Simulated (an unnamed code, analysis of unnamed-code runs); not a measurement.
**V_Na in NaF (Fm-3m): charge-transition levels and formation energies**

Aim: at which Fermi levels does V_Na in NaF (Fm-3m) change its charge? The model is a cell of 54 host atoms with 1 Na taken out.

Method: place-levels on PBEsol runs: charge-transition levels and formation energies with image-charge correction and potential alignment at the atomic sites; PAW set soft_1, in the unnamed code.

## Step 1: Set-up

The cell holds 53 atoms: 26 Na and 27 F. Its edges and angles: a = 9.817 Å, b = 9.817 Å, c = 9.817 Å, α = 60.0°, β = 60.0°, γ = 60.0°. It derives from NaF (space group Fm-3m). Nearest the centre at fractional (0.667, 0.667, 0.333): F28 at 2.31 Å, F32 at 2.31 Å, F44 at 2.31 Å, F34 at 2.31 Å, F50 at 2.31 Å, F46 at 2.31 Å, Na35 at 3.27 Å, Na47 at 3.27 Å.

Structure file:

```xyz
53
Lattice="0.0000 6.9417 6.9417 6.9417 0.0000 6.9417 6.9417 6.9417 0.0000" Properties=species:S:1:pos:R:3 pbc="T T T"
Na    0.0000    0.0000    0.0000
F     2.3139    2.3139    2.3139
Na    2.3139    2.3139    0.0000
F     4.6278    4.6278    2.3139
Na    4.6278    4.6278    0.0000
F     6.9417    6.9417    2.3139
Na    2.3139    0.0000    2.3139
F     4.6278    2.3139    4.6278
Na    4.6278    2.3139    2.3139
F     6.9417    4.6278    4.6278
Na    6.9417    4.6278    2.3139
F     9.2556    6.9417    4.6278
Na    4.6278    0.0000    4.6278
F     6.9417    2.3139    6.9417
Na    6.9417    2.3139    4.6278
F     9.2556    4.6278    6.9417
Na    9.2556    4.6278    4.6278
F    11.5695    6.9417    6.9417
Na    0.0000    2.3139    2.3139
F     2.3139    4.6278    4.6278
Na    2.3139    4.6278    2.3139
F     4.6278    6.9417    4.6278
Na    4.6278    6.9417    2.3139
F     6.9417    9.2556    4.6278
Na    2.3139    2.3139    4.6278
F     4.6278    4.6278    6.9417
Na    4.6278    4.6278    4.6278
F     6.9417    6.9417    6.9417
Na    6.9417    6.9417    4.6278
F     9.2556    9.2556    6.9417
Na    4.6278    2.3139    6.9417
F     6.9417    4.6278    9.2556
Na    6.9417    4.6278    6.9417
F     9.2556    6.9417    9.2556
Na    9.2556    6.9417    6.9417
F    11.5695    9.2556    9.2556
Na    0.0000    4.6278    4.6278
F     2.3139    6.9417    6.9417
Na    2.3139    6.9417    4.6278
F     4.6278    9.2556    6.9417
Na    4.6278    9.2556    4.6278
F     6.9417   11.5695    6.9417
Na    2.3139    4.6278    6.9417
F     4.6278    6.9417    9.2556
Na    4.6278    6.9417    6.9417
F     6.9417    9.2556    9.2556
Na    6.9417    9.2556    6.9417
F     9.2556   11.5695    9.2556
Na    4.6278    4.6278    9.2556
F     6.9417    6.9417   11.5695
F     9.2556    9.2556   11.5695
Na    9.2556    9.2556    9.2556
F    11.5695   11.5695   11.5695
```

The host's dielectric constants go in as inputs: 1.89 for the electrons alone, 5.29 with the ions, from a response run on this crystal (DFPT, PBEsol) at that run's own cell.

The cell's shortest repeat is 9.8 Å.

## Step 2: Charge states

A transition level is the Fermi level at which two charge states cost the same, so each charge needs its own total energy, at its own relaxed structure.

Each atom starts 0.05 Å or so off its site in a random direction: a symmetric start keeps its symmetry, and would miss off-centre moves and Jahn–Teller distortions. Forces are taken at the zone centre alone. The cell holds 1 electron more than the neutral one, with a uniform background that keeps it neutral on the whole.

The sampling was tested on the host first: at the k-points planned (1x1x1 Gamma-centred) its energy lies 0.003 eV an atom from the dense-mesh value, under the bound of 0.02 eV set for this test; that bounds the host's error, not the defect's.

One state's input; the others differ in charge, spin, start and seed, and in occupations where the table says so.

qm1.relax_smeared/input.yaml

```yaml
crystal:
  lattice:
    - [0.0, 2.31390777, 2.31390777]
    - [2.31390777, 0.0, 2.31390777]
    - [2.31390777, 2.31390777, 0.0]
  atoms:
    - { symbol: Na, position: [0.0, 0.0, 0.0] }
    - { symbol: F, position: [0.5, 0.5, 0.5] }
  supercell: [3, 3, 3]
  defects: [{ vacancy: 50 }]
total_charge: -1
basis:
  ecutwfc: 420
  xc_grid: 2
hamiltonian:
  xc: pbesol
  pseudopotentials: { kind: paw, paw: { folder: soft_1 }, xc_functional: pbe }
kpoints:
  mp_grid: { grid: [1, 1, 1] }
scf:
  occupations: { method: fermi_dirac, width: 0.01 }
  max_iter: 60
output:
  forces: true
  charged_corrections: { epsilon: 1.89, static_epsilon: 5.29 }
relax:
  f_tol: 0.01
  max_steps: 80
  random_displacement: { amplitude: 0.05, seed: 9083 }
checkpoint:
  write: "../qm1.relax_smeared.run"
  compress: false
  write_wavefunctions: true
  write_every: 100000
```

Started as:

```sh
dft run input.yaml --threads 4 --pin off --max-ram 7536MiB --backend cpu --events-out ev --progress --plain --runs-dir out
```

The run of this state that the levels use, under PBEsol:

qm1.point/input.yaml

```yaml
crystal:
  checkpoint: "../qm1.relax_smeared.run"
  host: checkpoint
total_charge: -1
basis:
  ecutwfc: 420
  xc_grid: 2
hamiltonian:
  xc: pbesol
  pseudopotentials: { kind: paw, paw: { folder: soft_1 }, xc_functional: pbe }
kpoints:
  mp_grid: { grid: [1, 1, 1] }
scf:
  occupations: { method: fermi_dirac, width: 0.01 }
  max_iter: 60
output:
  forces: true
  eigenvalues: true
  charged_corrections:
    epsilon: 1.89
    static_epsilon: 5.29
    defect_position: [0.666667, 0.666667, 0.333333]
  eigenstates: { localisation: true }
  populations: true
  band_densities: [{ bands: [v1, v1] }, { bands: [c1, c1] }]
  write_density: true
  write_potential: true
  volumetric_format: npy
checkpoint:
  read: "../qm1.relax_smeared.run"
  write: "../qm1.point.run"
  compress: false
  write_wavefunctions: false
  write_every: 100000
```

Relaxations under PBEsol at the zone centre alone; times on 4 threads of Arm Neoverse V1, shared host:

| charge | moment (μB) | occupations | outcome | steps | largest displacement against the far atoms (Å) | time |
| --- | --- | --- | --- | --- | --- | --- |
| −1 | 0 | fermi-dirac | converged | 4 | 0.16 | 18 s |
| 0 | 1 | fermi-dirac | converged | 4 | 0.15 | 86 s |

Single points under PBEsol at the zone centre alone; times on 4 threads of Arm Neoverse V1, shared host:

```csv
charge,moment (μB),occupations,outcome,time
−1,0,fermi-dirac,converged,4 s
0,1,fermi-dirac,converged,17 s
```

Distances (Å) from the ideal centre to the nearest atoms after relaxation with PBEsol:

```csv
charge,moment (μB),1.,2.,3.,4.,5.,6.
−1,0,F 2.47,F 2.47,F 2.47,F 2.47,F 2.47,F 2.47
0,1,F 2.46,F 2.46,F 2.46,F 2.46,F 2.46,F 2.47
```

## Step 3: place-levels, PBEsol

A charged cell interacts with its images and the background, and its potential has another zero than the host's. place-levels removes the first by a point-charge model, screened by the static dielectric constant since the ions have relaxed around the charge, and the second by comparing potentials at atoms far from the defect.

The host is a run of the defect-free crystal in the same cutoffs, grids and k-points, so that basis and sampling errors cancel in part in the differences. The host is run in a cell of 2 atoms on a matching mesh. Its band edges are searched through the zone by a band path, so the gap is smaller than, or equal to, that on the mesh. Chemical potentials are energies per atom of Na (bcc), run with the same functional and cutoff.

levels.point.yaml

```yaml
host:
  run: host.point.run
states: [qm1.point.run, q0_M1.point.run]
geometry_from:
  qm1.point.run: qm1.relax_smeared.run
  q0_M1.point.run: q0_M1.relax_smeared.run
chemical_potentials:
  Na:
    energy: -1475.868459
    dataset: <sha256 of the dataset>
epsilon: 1.89
static_epsilon: 5.29
vertical:
  - { from: qm1.point.run, to: qm1.point_neutral.run }
```

Started as:

```sh
dft place-levels levels.point.yaml -- --threads 4 --pin off --max-ram 7536MiB
```

Numbers of over 12 decimals in the logs are rounded to 6 here.

The log of the run:

```text
[... repeated set-up lines and file paths are left out, and long positions are rounded to six places ...]
(0/-1) 0.488 eV above the valence edge, 5.708 eV under the conduction edge
formation energy of charge 0: +6.146 eV with the Fermi level at the valence edge
formation energy of charge -1: +6.633 eV with the Fermi level at the valence edge
vertical -1 to 0: no energy, since no alignment is typed
  the change from vertical[0].from (qm1.point.run) to vertical[0].to (qm1.point_neutral.run): by its potential at epsilon 1.89 it stands at 0.667 0.666 0.334, with an rms radius of about 4.7 Å (2.7 2.7 2.7 Å across the planes of the cell's vectors); [...]
  edges by pbesol, gap 6.195 eV; the host is sampled to repeats of 9.82 Å
  the defect's cells are sampled to repeats of 9.82 Å, like sampling
  charge 0: +0.000 eV for its dipole among its images, +0.000 omitted
  states[1] (q0_M1.point.run): levels filled in part (TS 0.023 eV): its energy is of no whole electron's
  charge -1: -60047.4872 eV with its correction of +0.620 eV, at epsilon 5.29, aligned at sites: -0.1705 eV, mean over 21 atomic sites at or beyond 4.91 Å from the defect at [0.6667, 0.6667, 0.3333], with +0.000000 for the charge's moments and without [...]
  of states[1] (q0_M1.point.run): its only k-point is the zone centre, where a defect's energies can be off by tenths of an eV or more: see "From the zone centre to a mesh" in the quickstart; [...]
  of states[0] (qm1.point.run): it parts from the run at its places by a charge that spreads by about 2.7 Å along one vector (1.4 Å or more is wide), by its potential at epsilon 1.89, taken for that of held ions (one typed too small widens it), where the cell [...]
  of vertical[0].from (qm1.point.run): its only k-point is the zone centre, where a defect's energies can be off by tenths of an eV or more: see "From the zone centre to a mesh" in the quickstart; [...]
  vertical[0].to (qm1.point_neutral.run): levels filled in part (TS 0.021 eV): its energy is of no whole electron's
  of vertical[0].to (qm1.point_neutral.run): its only k-point is the zone centre, where a defect's energies can be off by tenths of an eV or more: see "From the zone centre to a mesh" in the quickstart
```

Elapsed: 0.21 s, on 4 threads of Arm Neoverse V1, shared host.

Levels between the charges placed, in eV above the valence top:

|  | gap (eV) | (0/−1) |
| --- | --- | --- |
| PBEsol | 6.20 | 0.49 |

Corrections by state:

```
charge  moment (μB)  image terms and alignment (eV)  band filling (eV)  ε used  over the lowest of its charge, as the program ranks them, band filling apart (eV)
     0          1.0                           0.000                  -       -                                                                              0.000
    −1          0.0                           0.620                  -    5.29                                                                              0.000
```

The charged structures listed were also run neutral, and place-levels reads from each pair, by the potential or the spins, how wide the charge is by which they differ; that can be the carrier of either run.

```
charge  rms radius (Å)  spread where it is widest against the cell (Å)  wide from (Å)  reading
    −1             4.7                                            2.70           1.39     wide
```

The neutral runs of these pairs need not share the spin of the lowest neutral state, and very wide values only mean spread over the cell.

From the program's caveats on the states, each cut to its opening words:

- charge 0 (1 μB), −1: its only k-point is the zone centre, where a defect's energies can be off by tenths of an eV or more
- charge 0 (1 μB), −1: its alignment with the host at atomic sites is doubtful: the cell is too small to show whether the defect's potential has decayed: take a larger one
- charge −1: it parts from the run at its places by a charge that spreads by about 2.7 Å along one vector (1.4 Å or more is wide), by its potential at epsilon 1.89, taken [...]

The host's formation energy from the elements is -2.704 eV per atom; it sets how far the chemical potentials can move.

Limit set by the element alone; other compounds of these elements are not counted. Chemical potentials from the elements' reference states: F 0.00 eV, Na -5.41 eV. Formation energies (F-rich), with the Fermi level at the valence top and at the conduction bottom (gap 6.20 eV):

```
charge  at valence top (eV)  at conduction bottom (eV)  correction included (eV)
     0                 0.74                       0.74                      0.00
    −1                 1.23                      -4.97                      0.62
```

```json
{"Fermi level (eV)": "0.00", "lowest formation energy (eV)": "0.74"}
{"Fermi level (eV)": "0.56", "lowest formation energy (eV)": "0.66"}
{"Fermi level (eV)": "1.13", "lowest formation energy (eV)": "0.10"}
{"Fermi level (eV)": "1.69", "lowest formation energy (eV)": "-0.46"}
{"Fermi level (eV)": "2.25", "lowest formation energy (eV)": "-1.03"}
{"Fermi level (eV)": "2.81", "lowest formation energy (eV)": "-1.59"}
{"Fermi level (eV)": "3.38", "lowest formation energy (eV)": "-2.16"}
{"Fermi level (eV)": "3.94", "lowest formation energy (eV)": "-2.72"}
{"Fermi level (eV)": "4.51", "lowest formation energy (eV)": "-3.28"}
{"Fermi level (eV)": "5.07", "lowest formation energy (eV)": "-3.84"}
{"Fermi level (eV)": "5.63", "lowest formation energy (eV)": "-4.41"}
{"Fermi level (eV)": "6.20", "lowest formation energy (eV)": "-4.97"}
```

Limit set by the element alone; other compounds of these elements are not counted. Chemical potentials from the elements' reference states: Na 0.00 eV, F -5.41 eV. Formation energies (Na-rich), with the Fermi level at the valence top and at the conduction bottom (gap 6.20 eV):

| charge | at valence top (eV) | at conduction bottom (eV) | correction included (eV) |
| --- | --- | --- | --- |
| 0 | 6.15 | 6.15 | 0.00 |
| −1 | 6.63 | 0.44 | 0.62 |

```json
{"Fermi level (eV)": "0.00", "lowest formation energy (eV)": "6.15"}
{"Fermi level (eV)": "0.56", "lowest formation energy (eV)": "6.07"}
{"Fermi level (eV)": "1.13", "lowest formation energy (eV)": "5.51"}
{"Fermi level (eV)": "1.69", "lowest formation energy (eV)": "4.94"}
{"Fermi level (eV)": "2.25", "lowest formation energy (eV)": "4.38"}
{"Fermi level (eV)": "2.81", "lowest formation energy (eV)": "3.82"}
{"Fermi level (eV)": "3.38", "lowest formation energy (eV)": "3.25"}
{"Fermi level (eV)": "3.94", "lowest formation energy (eV)": "2.69"}
{"Fermi level (eV)": "4.51", "lowest formation energy (eV)": "2.13"}
{"Fermi level (eV)": "5.07", "lowest formation energy (eV)": "1.56"}
{"Fermi level (eV)": "5.63", "lowest formation energy (eV)": "1.00"}
{"Fermi level (eV)": "6.20", "lowest formation energy (eV)": "0.44"}
```

## Step 4: Outcome

| Item | Value |
| --- | --- |
| gap of the host | 6.20 eV (PBEsol) |
| level (0/minus 1) | 0.49 eV above the valence top |
| lowest of the charges placed, just above the valence top (0.02 eV) | 0 |
| lowest of the charges placed, just below the conduction bottom (0.02 eV) | −1 |
| lowest formation energy at mid-gap of the charges run, F-rich | -1.87 eV |
| lowest formation energy at mid-gap of the charges run, Na-rich | 3.54 eV |

Of the charges placed (−1 and 0), the lowest changes at 0.49 eV (0/−1) above the valence top, in a gap of 6.20 eV. (0/−1) lies nearer to a band edge than the share of the finite-size correction in it (0.62 eV), and that correction holds for a localised charge alone. Charges above 0 and below −1 were not placed, so these runs say nothing of levels that involve them. States placed: 0 at 1 μB; −1 at 0 μB. Other spin states or structures, where not listed, weren't placed. The program doubts the alignment of potentials for at least one state, a sign that the cell is small. Keep in mind: sampling at the zone centre alone can move energies of charged and open-shell states by tenths of an eV or more in cells of this size; PBEsol makes the gap too small and tends to spread out bound carriers; where a gas molecule sets a chemical potential or the host's formation energy, its binding is uncorrected.

[Logs are printed without paths, hosts, clocks, repeated set-up lines and the standing remarks that a program may print on its own settings, such as how far it seeks lower states.]

[Hosts, paths, dates, database ids (printed as entryN), source tags and the programs' standing remarks are cut or masked in the printed files.]

[Where a table of states has a column of steps, it counts the stored structures, which are thinned; the runs took as many ionic steps or more.]

[A defect's name tells the site on which it was built; relaxed atoms can leave that site.]

[For some hosts the program warned that the k-mesh of the response run may be too coarse for force constants and the static dielectric constant; such warnings are not shown here.]
